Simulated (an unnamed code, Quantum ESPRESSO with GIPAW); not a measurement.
# Working through the 17O shielding tensor of K2SO3

A GIPAW calculation (PBE, plane-wave PAW, Quantum ESPRESSO with GIPAW in a patched development version; no macroscopic shape term) gives this shielding tensor, in ppm and Cartesian axes, for one O site of K2SO3 (atom 7; non-bridging on S; 6 neighbours; site symmetry m):

```
     12.14        1.38      -63.50
      1.38       13.74       36.66
    -90.49       52.24      -13.71
```

The cell is the P-3m1 form of a database entry, static and at 0 K.

**Task.** Find the isotropic shielding, the principal values, span and skew, and the reduced anisotropy and asymmetry.

1. The isotropic value is a third of the trace: (12.14 + 13.74 − 13.71) / 3 = 4.1 ppm.

2. Line positions depend to first order on the symmetric part alone, (σ + σᵀ)/2. The antisymmetric part, at most 13.5 ppm here, drops out. Less the isotropic value, the symmetric part is

```
      8.08        1.38      -77.00
      1.38        9.68       44.45
    -77.00       44.45      -17.77
```

3. For this traceless matrix D, let p = tr(D²)/6 = 2714 and q = det(D)/2 = -42089. With φ = arccos(q / p^(3/2)) / 3 = 35.77°, the eigenvalues are 2√p cos(φ + 120°·m): 84.5, 10.5 and -95.0. So σ11 = -91.0, σ22 = 14.5 and σ33 = 88.6 ppm.

4. Span Ω = σ33 − σ11 = 179.6 ppm. Skew κ = 3(σ_iso − σ22)/Ω = -0.18.

5. In the Haeberlen order, zz is the value farthest from σ_iso (-91.0), yy the nearest (14.5). The reduced anisotropy is σ_zz − σ_iso = -95.0 ppm and η = (σ_yy − σ_xx)/(σ_zz − σ_iso) = 0.78.

6. From the shielding alone, a static powder pattern of a rigid site is 179.6 ppm wide, with its peak 74.1 ppm from the most shielded edge; the quadrupolar coupling of this nucleus reshapes it and can swamp it.

Measured cost of this study's runs, whether or not they are used above (PBE, K2SO3, 12 atoms, k-mesh 3×3×2, cutoff 55 Ry), all on 4 MPI ranks of Arm Neoverse V1, shared host:

| program | run | wall time |
| --- | --- | --- |
| Quantum ESPRESSO's pw.x | SCF | 2.2 min |
| Quantum ESPRESSO's gipaw.x | NMR shieldings | 13 min |

Each time is that of one step. Some steps read the files of earlier runs, which need not all be listed here.

[Banner, clock, file and message-heading lines were taken out of the pw.x and gipaw.x logs.]

[Logs are printed without paths, hosts, clocks, repeated set-up lines and the standing remarks that a program may print on its own settings, such as how far it seeks lower states.]

[Hosts, paths, dates, database ids (printed as entryN), source tags and the programs' standing remarks are cut or masked in the printed files.]

[This study's Quantum ESPRESSO runs used a patched development version (8.0dev).]
